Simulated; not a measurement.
# Band extrema and thermoelectric coefficients of SiO2, part 2 of 3

Aim: where do the bands of SiO2 have their extrema, how heavy are electrons and holes, and what Seebeck coefficient follows?

DFT PBEsol, scalar-relativistic, plane waves, PAW; PAW set soft_1.

So far, gap on the ground-state mesh (eV): step 2 (a first look on a coarse mesh) 5.24; step 3 (relaxing cell and atoms, k-mesh 6×4×4, smearing width 0.02 eV) 5.64. The relaxed cell has a, b, c = 4.081, 5.041, 4.495 Å (conventional setting).

### Step 5. Band mesh and path

Transport needs the bands over the whole zone. They are solved at fixed density on 10×8×10 points, with empty bands.

File input.yaml:

```yaml
crystal:
  lattice:
    - [4.0812800297, 0.0, 0.0]
    - [0.0, 5.0405631225, 0.0]
    - [0.0, 0.0, 4.4954315235]
  atoms:
    - { symbol: Si, position: [0.5, 0.3479215148, 0.75] }
    - { symbol: Si, position: [0.0, 0.1520784852, 0.25] }
    - { symbol: Si, position: [0.5, 0.6520784852, 0.25] }
    - { symbol: Si, position: [0.0, 0.8479215148, 0.75] }
    - { symbol: O, position: [0.2683884696, 0.6171584163, 0.580146032] }
    - { symbol: O, position: [0.7683884696, 0.8828415837, 0.419853968] }
    - { symbol: O, position: [0.2316115304, 0.8828415837, 0.080146032] }
    - { symbol: O, position: [0.7316115304, 0.6171584163, 0.919853968] }
    - { symbol: O, position: [0.2683884696, 0.3828415837, 0.080146032] }
    - { symbol: O, position: [0.7683884696, 0.1171584163, 0.919853968] }
    - { symbol: O, position: [0.2316115304, 0.1171584163, 0.580146032] }
    - { symbol: O, position: [0.7316115304, 0.3828415837, 0.419853968] }
kpoints:
  mp_grid: { grid: [6, 4, 4] }
  band_path:
    path:
      - [[0.0, 0.0, 0.0], [0.5, 0.0, 0.0], [0.5, 0.5, 0.0], [0.0, 0.5, 0.0], [0.0, 0.0, 0.0], [0.0, 0.0, 0.5], [0.5, 0.0, 0.5], [0.5, 0.5, 0.5], [0.0, 0.5, 0.5], [0.0, 0.0, 0.5]]
      - [[0.5, 0.0, 0.0], [0.5, 0.0, 0.5]]
      - [[0.0, 0.5, 0.0], [0.0, 0.5, 0.5]]
      - [[0.5, 0.5, 0.0], [0.5, 0.5, 0.5]]
    npoints: 8
hamiltonian:
  xc: pbesol
  pseudopotentials: { kind: paw, paw: { folder: soft_1 }, xc_functional: pbe }
scf:
  occupations: { method: gaussian, width: 0.01 }
  n_extra_bands: 18
output:
  eigenvalues: true
  boltztrap: { nscf_kmesh: [10, 8, 10] }
basis:
  ecutwfc: 600.0
checkpoint:
  read: start.run
  write: ck
  compress: false
  write_wavefunctions: false
  write_every: 100000
```

Started as:

```
$ dft run input.yaml --threads 4 --pin off --max-ram 16384MiB --backend cpu --events-out ev --progress --plain --runs-dir out
```

Numbers of over 12 decimals in the logs are rounded to 6 here.

Output:

```text
Warning: checkpoint.read: basis.xc_grid differs: saved 2, current 1 (points along each axis for each point of the dense box; where the key is left out runs that use forces, runs that use the stress, dielectric runs by a finite field, finite-displacement phonons, runs of phonons.displacement_patterns under a GGA or a meta-GGA, phonons by method: dfpt, dielectric runs by the response, runs on support functions, runs on [...]
[...]
Crystal: 12 atoms, lattice volume = 92.480 Å³
Basis set: ecut = 600 eV, 3065 PW (Γ)
Bands: 50, of which v1, the nominal top of the filled ones, is band 32 counted from 1 (31 counted from 0)
Symmetry: 8 space group operations
[...]
k-points: 36 of 96
[...]
SCF iter   3: F=-6985.093994 eV  HF=-6985.093994 eV  |F-HF|=3.46e-11  |Δ(HF+E_count)|=  5.28e-11  Δρ=4.00e-7  dr2=8.55e-11  ethr=1.00e-12  ⟨swp⟩=1.0  Hψ=3744  notcnv=0
SCF 1 converged in 3 iterations: F = -6985.093994 eV  dr2 = 8.55e-11
[...]
NSCF: frozen V_eff on 100 k-points
[...]
SCF converged after 3 iterations
Free energy (F): -6985.093994 eV
[...]
Internal energy: -6985.093994 eV  (E = F + TS)
E sigma→0 (E₀):  -6985.093994 eV
Fermi energy:    13.000510 eV
[...]
--- Band table (eV; the first three rows and the last of 36) ---
  k-point 0: bands = [... 28 lower, 9.3766, 9.7876, 9.8294, 10.1813, 15.8198, 17.8011, 18.8846, 19.0744, ... 14 higher]
  k-point 1: bands = [... 28 lower, 9.2298, 9.4880, 9.6469, 10.0667, 16.7838, 18.1852, 18.8387, 18.9007, ... 14 higher]
  k-point 2: bands = [... 28 lower, 9.4151, 9.4151, 9.7024, 9.7024, 17.9653, 17.9653, 18.2777, 18.2777, ... 14 higher]
  k-point 35: bands = [... 28 lower, 9.1714, 9.1714, 9.1714, 9.1714, 18.3922, 18.3922, 18.3922, 18.3922, ... 14 higher]
```

Wall time 19 s (4 threads of Arm Neoverse V2, shared host); peak memory 0.84 GiB; 76 s of CPU time.

Electronic bands along the path, in eV, zero at the Fermi level of the run; v1 is the highest filled band, c1 the lowest empty one:

```tsv
point	v4	v3	v2	v1	c1	c2	c3	c4
Γ	-3.62	-3.21	-3.17	-2.82	2.82	4.80	5.88	6.07
halfway	-3.84	-3.60	-3.14	-3.04	3.86	4.71	5.30	5.89
X	-3.35	-3.35	-3.19	-3.19	4.91	4.91	5.33	5.33
halfway	-3.77	-3.77	-3.22	-3.22	5.11	5.11	5.90	5.90
S	-4.04	-4.04	-3.30	-3.30	5.29	5.29	6.45	6.45
halfway	-3.90	-3.90	-3.35	-3.35	5.00	5.00	7.01	7.01
Y	-4.55	-4.55	-3.06	-3.06	4.69	4.69	6.94	6.94
halfway	-4.28	-3.84	-3.14	-2.89	3.54	5.46	5.65	6.64
Γ	-3.62	-3.21	-3.17	-2.82	2.82	4.80	5.88	6.07
halfway	-3.77	-3.51	-3.35	-2.93	3.78	5.18	5.84	5.90
Z	-3.58	-3.58	-3.30	-3.30	4.96	4.96	5.28	5.28
halfway	-3.81	-3.81	-3.31	-3.31	4.25	4.25	5.46	5.46
U	-3.60	-3.60	-3.60	-3.60	4.79	4.79	4.79	4.79
halfway	-3.74	-3.74	-3.74	-3.74	5.08	5.08	5.08	5.08
R	-3.83	-3.83	-3.83	-3.83	5.39	5.39	5.39	5.39
halfway	-4.22	-4.22	-3.23	-3.23	5.21	5.21	6.11	6.11
T	-3.61	-3.61	-3.61	-3.61	6.00	6.00	6.00	6.00
halfway	-3.78	-3.78	-3.38	-3.38	5.41	5.41	5.67	5.67
Z	-3.58	-3.58	-3.30	-3.30	4.96	4.96	5.28	5.28
jump to X	-3.35	-3.35	-3.19	-3.19	4.91	4.91	5.33	5.33
halfway	-3.57	-3.57	-3.31	-3.31	4.83	4.83	5.39	5.39
U	-3.60	-3.60	-3.60	-3.60	4.79	4.79	4.79	4.79
jump to Y	-4.55	-4.55	-3.06	-3.06	4.69	4.69	6.94	6.94
halfway	-4.11	-4.11	-3.13	-3.13	4.98	4.98	6.92	6.92
T	-3.61	-3.61	-3.61	-3.61	6.00	6.00	6.00	6.00
jump to S	-4.04	-4.04	-3.30	-3.30	5.29	5.29	6.45	6.45
```

The path shows a direct gap of 5.64 eV (valence top at Γ, conduction bottom at Γ).

### Step 6. Search between mesh points

An extremum need not lie on a mesh point. Small steps around each candidate give slope and curvature, and a Newton step moves towards the true extremum.

input.yaml, the sections that differ from step 5:

```yaml
kpoints:
  mp_grid: { grid: [6, 4, 4] }
output:
  eigenvalues: true
  eigenstates:
    kpoints:
      - [0.3, 0.0, 0.0]
      - [0.34539364, 0.0, 0.0]
      - [0.3, 0.056063173, 0.0]
      - [0.3, 0.0, 0.05]
      - [0.332098151, 0.03964265, 0.0]
      - [0.332098151, -0.03964265, 0.0]
      - [0.332098151, 0.0, 0.035355339]
      - [0.332098151, 0.0, -0.035355339]
      - [0.3, 0.03964265, 0.035355339]
      - [0.3, 0.03964265, -0.035355339]
      - [0.25460636, 0.0, 0.0]
      - [0.3, -0.056063173, 0.0]
      - [0.3, 0.0, -0.05]
      - [0.267901849, -0.03964265, 0.0]
      - [0.267901849, 0.03964265, 0.0]
      - [0.267901849, 0.0, -0.035355339]
      - [0.267901849, 0.0, 0.035355339]
      - [0.3, -0.03964265, -0.035355339]
      - [0.3, -0.03964265, 0.035355339]
# crystal, hamiltonian, scf, basis, checkpoint: as in step 5
```

Output:

```text
[...]
Crystal: 12 atoms, lattice volume = 92.480 Å³
Basis set: ecut = 600 eV, 3065 PW (Γ)
Bands: 50, of which v1, the nominal top of the filled ones, is band 32 counted from 1 (31 counted from 0)
Symmetry: 8 space group operations
[...]
k-points: 36 of 96
[...]
SCF iter   3: F=-6985.093994 eV  HF=-6985.093994 eV  |F-HF|=3.46e-11  |Δ(HF+E_count)|=  5.28e-11  Δρ=4.00e-7  dr2=8.55e-11  ethr=1.00e-12  ⟨swp⟩=1.0  Hψ=3744  notcnv=0
SCF 1 converged in 3 iterations: F = -6985.093994 eV  dr2 = 8.55e-11
[...]
SCF converged after 3 iterations
Free energy (F): -6985.093994 eV
[...]
Internal energy: -6985.093994 eV  (E = F + TS)
E sigma→0 (E₀):  -6985.093994 eV
Fermi energy:    13.000510 eV
[...]
--- Band table (eV; the first three rows and the last of 36) ---
  k-point 0: bands = [... 28 lower, 9.3766, 9.7876, 9.8294, 10.1813, 15.8198, 17.8011, 18.8846, 19.0744, ... 14 higher]
  k-point 1: bands = [... 28 lower, 9.2298, 9.4880, 9.6469, 10.0667, 16.7838, 18.1852, 18.8387, 18.9007, ... 14 higher]
  k-point 2: bands = [... 28 lower, 9.4151, 9.4151, 9.7024, 9.7024, 17.9653, 17.9653, 18.2777, 18.2777, ... 14 higher]
  k-point 35: bands = [... 28 lower, 9.1714, 9.1714, 9.1714, 9.1714, 18.3922, 18.3922, 18.3922, 18.3922, ... 14 higher]
```

Elapsed: 4.4 s, on 4 threads; peak memory 0.55 GiB.

### Step 7. Search between mesh points

input.yaml, the sections that differ from step 6:

```yaml
output:
  eigenvalues: true
  eigenstates:
    kpoints:
      - [0.341566788, 0.0, 0.0]
      - [0.356698001, 0.0, 0.0]
      - [0.341566788, 0.018687724, 0.0]
      - [0.341566788, 0.0, 0.016666667]
      - [0.352266171, 0.013214217, 0.0]
      - [0.352266171, -0.013214217, 0.0]
      - [0.352266171, 0.0, 0.011785113]
      - [0.352266171, 0.0, -0.011785113]
      - [0.341566788, 0.013214217, 0.011785113]
      - [0.341566788, 0.013214217, -0.011785113]
      - [0.326435574, 0.0, 0.0]
      - [0.341566788, -0.018687724, 0.0]
      - [0.341566788, 0.0, -0.016666667]
      - [0.330867404, -0.013214217, 0.0]
      - [0.330867404, 0.013214217, 0.0]
      - [0.330867404, 0.0, -0.011785113]
      - [0.330867404, 0.0, 0.011785113]
      - [0.341566788, -0.013214217, -0.011785113]
      - [0.341566788, -0.013214217, 0.011785113]
# crystal, kpoints, hamiltonian, scf, basis, checkpoint: as in step 6
```

Output:

```text
[...]
Crystal: 12 atoms, lattice volume = 92.480 Å³
Basis set: ecut = 600 eV, 3065 PW (Γ)
Bands: 50, of which v1, the nominal top of the filled ones, is band 32 counted from 1 (31 counted from 0)
Symmetry: 8 space group operations
[...]
k-points: 36 of 96
[...]
--- Band table (eV; the first three rows and the last of 36) ---
  k-point 0: bands = [... 28 lower, 9.3766, 9.7876, 9.8294, 10.1813, 15.8198, 17.8011, 18.8846, 19.0744, ... 14 higher]
  k-point 1: bands = [... 28 lower, 9.2298, 9.4880, 9.6469, 10.0667, 16.7838, 18.1852, 18.8387, 18.9007, ... 14 higher]
  k-point 2: bands = [... 28 lower, 9.4151, 9.4151, 9.7024, 9.7024, 17.9653, 17.9653, 18.2777, 18.2777, ... 14 higher]
  k-point 35: bands = [... 28 lower, 9.1714, 9.1714, 9.1714, 9.1714, 18.3922, 18.3922, 18.3922, 18.3922, ... 14 higher]
[key lines of the parts left out:]
SCF converged after 3 iterations
Free energy (F): -6985.093994 eV
Fermi energy:    13.000510 eV
```

Wall time 4.4 s (4 threads); peak memory 0.55 GiB; 17 s of CPU time.

### Step 8. Effective masses

The curvature is taken from levels at small steps around each extremum, in 13 directions and at two step lengths.

input.yaml, the sections that differ from step 7:

```yaml
output:
  eigenvalues: true
  eigenstates:
    kpoints:
      - [0.0, 0.0, 0.0]
      - [0.005196447, 0.0, 0.0]
      - [0.0, 0.006417844, 0.0]
      - [0.0, 0.0, 0.005723761]
      - [0.003674443, 0.004538101, 0.0]
      - [0.003674443, -0.004538101, 0.0]
      - [0.003674443, 0.0, 0.00404731]
      - [0.003674443, 0.0, -0.00404731]
      [... 151 more points cut here ...]
# crystal, kpoints, hamiltonian, scf, basis, checkpoint: as in step 7
```

Output:

```text
[...]
Crystal: 12 atoms, lattice volume = 92.480 Å³
Basis set: ecut = 600 eV, 3065 PW (Γ)
Bands: 50, of which v1, the nominal top of the filled ones, is band 32 counted from 1 (31 counted from 0)
Symmetry: 8 space group operations
[...]
k-points: 36 of 96
[...]
SCF iter   3: F=-6985.093994 eV  HF=-6985.093994 eV  |F-HF|=3.46e-11  |Δ(HF+E_count)|=  5.28e-11  Δρ=4.00e-7  dr2=8.55e-11  ethr=1.00e-12  ⟨swp⟩=1.0  Hψ=3744  notcnv=0
SCF 1 converged in 3 iterations: F = -6985.093994 eV  dr2 = 8.55e-11
[...]
SCF converged after 3 iterations
Free energy (F): -6985.093994 eV
[...]
Internal energy: -6985.093994 eV  (E = F + TS)
E sigma→0 (E₀):  -6985.093994 eV
Fermi energy:    13.000510 eV
[...]
--- Band table (eV; the first three rows and the last of 36) ---
  k-point 0: bands = [... 28 lower, 9.3766, 9.7876, 9.8294, 10.1813, 15.8198, 17.8011, 18.8846, 19.0744, ... 14 higher]
  k-point 1: bands = [... 28 lower, 9.2298, 9.4880, 9.6469, 10.0667, 16.7838, 18.1852, 18.8387, 18.9007, ... 14 higher]
  k-point 2: bands = [... 28 lower, 9.4151, 9.4151, 9.7024, 9.7024, 17.9653, 17.9653, 18.2777, 18.2777, ... 14 higher]
  k-point 35: bands = [... 28 lower, 9.1714, 9.1714, 9.1714, 9.1714, 18.3922, 18.3922, 18.3922, 18.3922, ... 14 higher]
```

The job ended after 14 s (4 threads; peak memory 0.81 GiB).

This step gave:

| Item | Value |
| --- | --- |
| gap | 5.638 eV |
| least direct gap at the extrema | 5.638 eV |

Principal masses from central differences at 0.008 and 0.03 1/Å; none where several bands meet, where no mass tensor could be fitted or where the gap at the point is too small for a parabola. Band extrema:

```tsv
band	point	k1	k2	k3	valleys in the zone	degeneracy	E - E_VBM (eV)	direct gap there (eV)	m1 (m_e)	m2 (m_e)	m3 (m_e)	DOS mass of one valley (m_e)	conductivity mass (m_e)	non-parabolicity (1/eV)
conduction	Γ	0	0	0	1	1	5.638	5.638	0.39	0.416	0.418	0.408	0.408	-
valence	Γ	0	0	0	1	1	0	5.638	0.395	4.02	5.15	2.01	1.01	-
valence	Γ-X 0.67	0.3373	0	0	2	1	-0.1844	7.435	0.951	1.42	4.07	1.76	1.5	-
```

Cartesian directions of the cell. Directional masses, by row:

```tsv
band	point	branch from the edge	offset from the edge (eV)	m along 100 (m_e)	m along 010 (m_e)	m along 001 (m_e)	m along 110 (m_e)	m along 101 (m_e)	m along 011 (m_e)	m along 111 (m_e)
conduction	Γ	1	0	0.418	0.415	0.39	0.417	0.404	0.402	0.408
valence	Γ	1	0	0.394	5.1	3.98	0.734	0.72	4.48	1.01
valence	Γ-X 0.67	1	0	1.42	0.95	4.09	1.14	2.1	1.54	1.5
```

Band alignment, in eV, zero at the valence-band maximum:

```tsv
	energy (eV)
conduction Γ	5.64
valence Γ	0.00
valence Γ-X 0.67	-0.18
```

The refined gap is 5.638 eV, within a few meV of the value on the ground-state mesh.

(Continued in part 3 of 3.)

[Launcher and loader lines and one remark on files are left out of these logs.]

[Logs are printed without paths, hosts, clocks, repeated set-up lines and the standing remarks that a program may print on its own settings, such as how far it seeks lower states.]

[Hosts, paths, dates, database ids (printed as entryN), source tags and the programs' standing remarks are cut or masked in the printed files.]
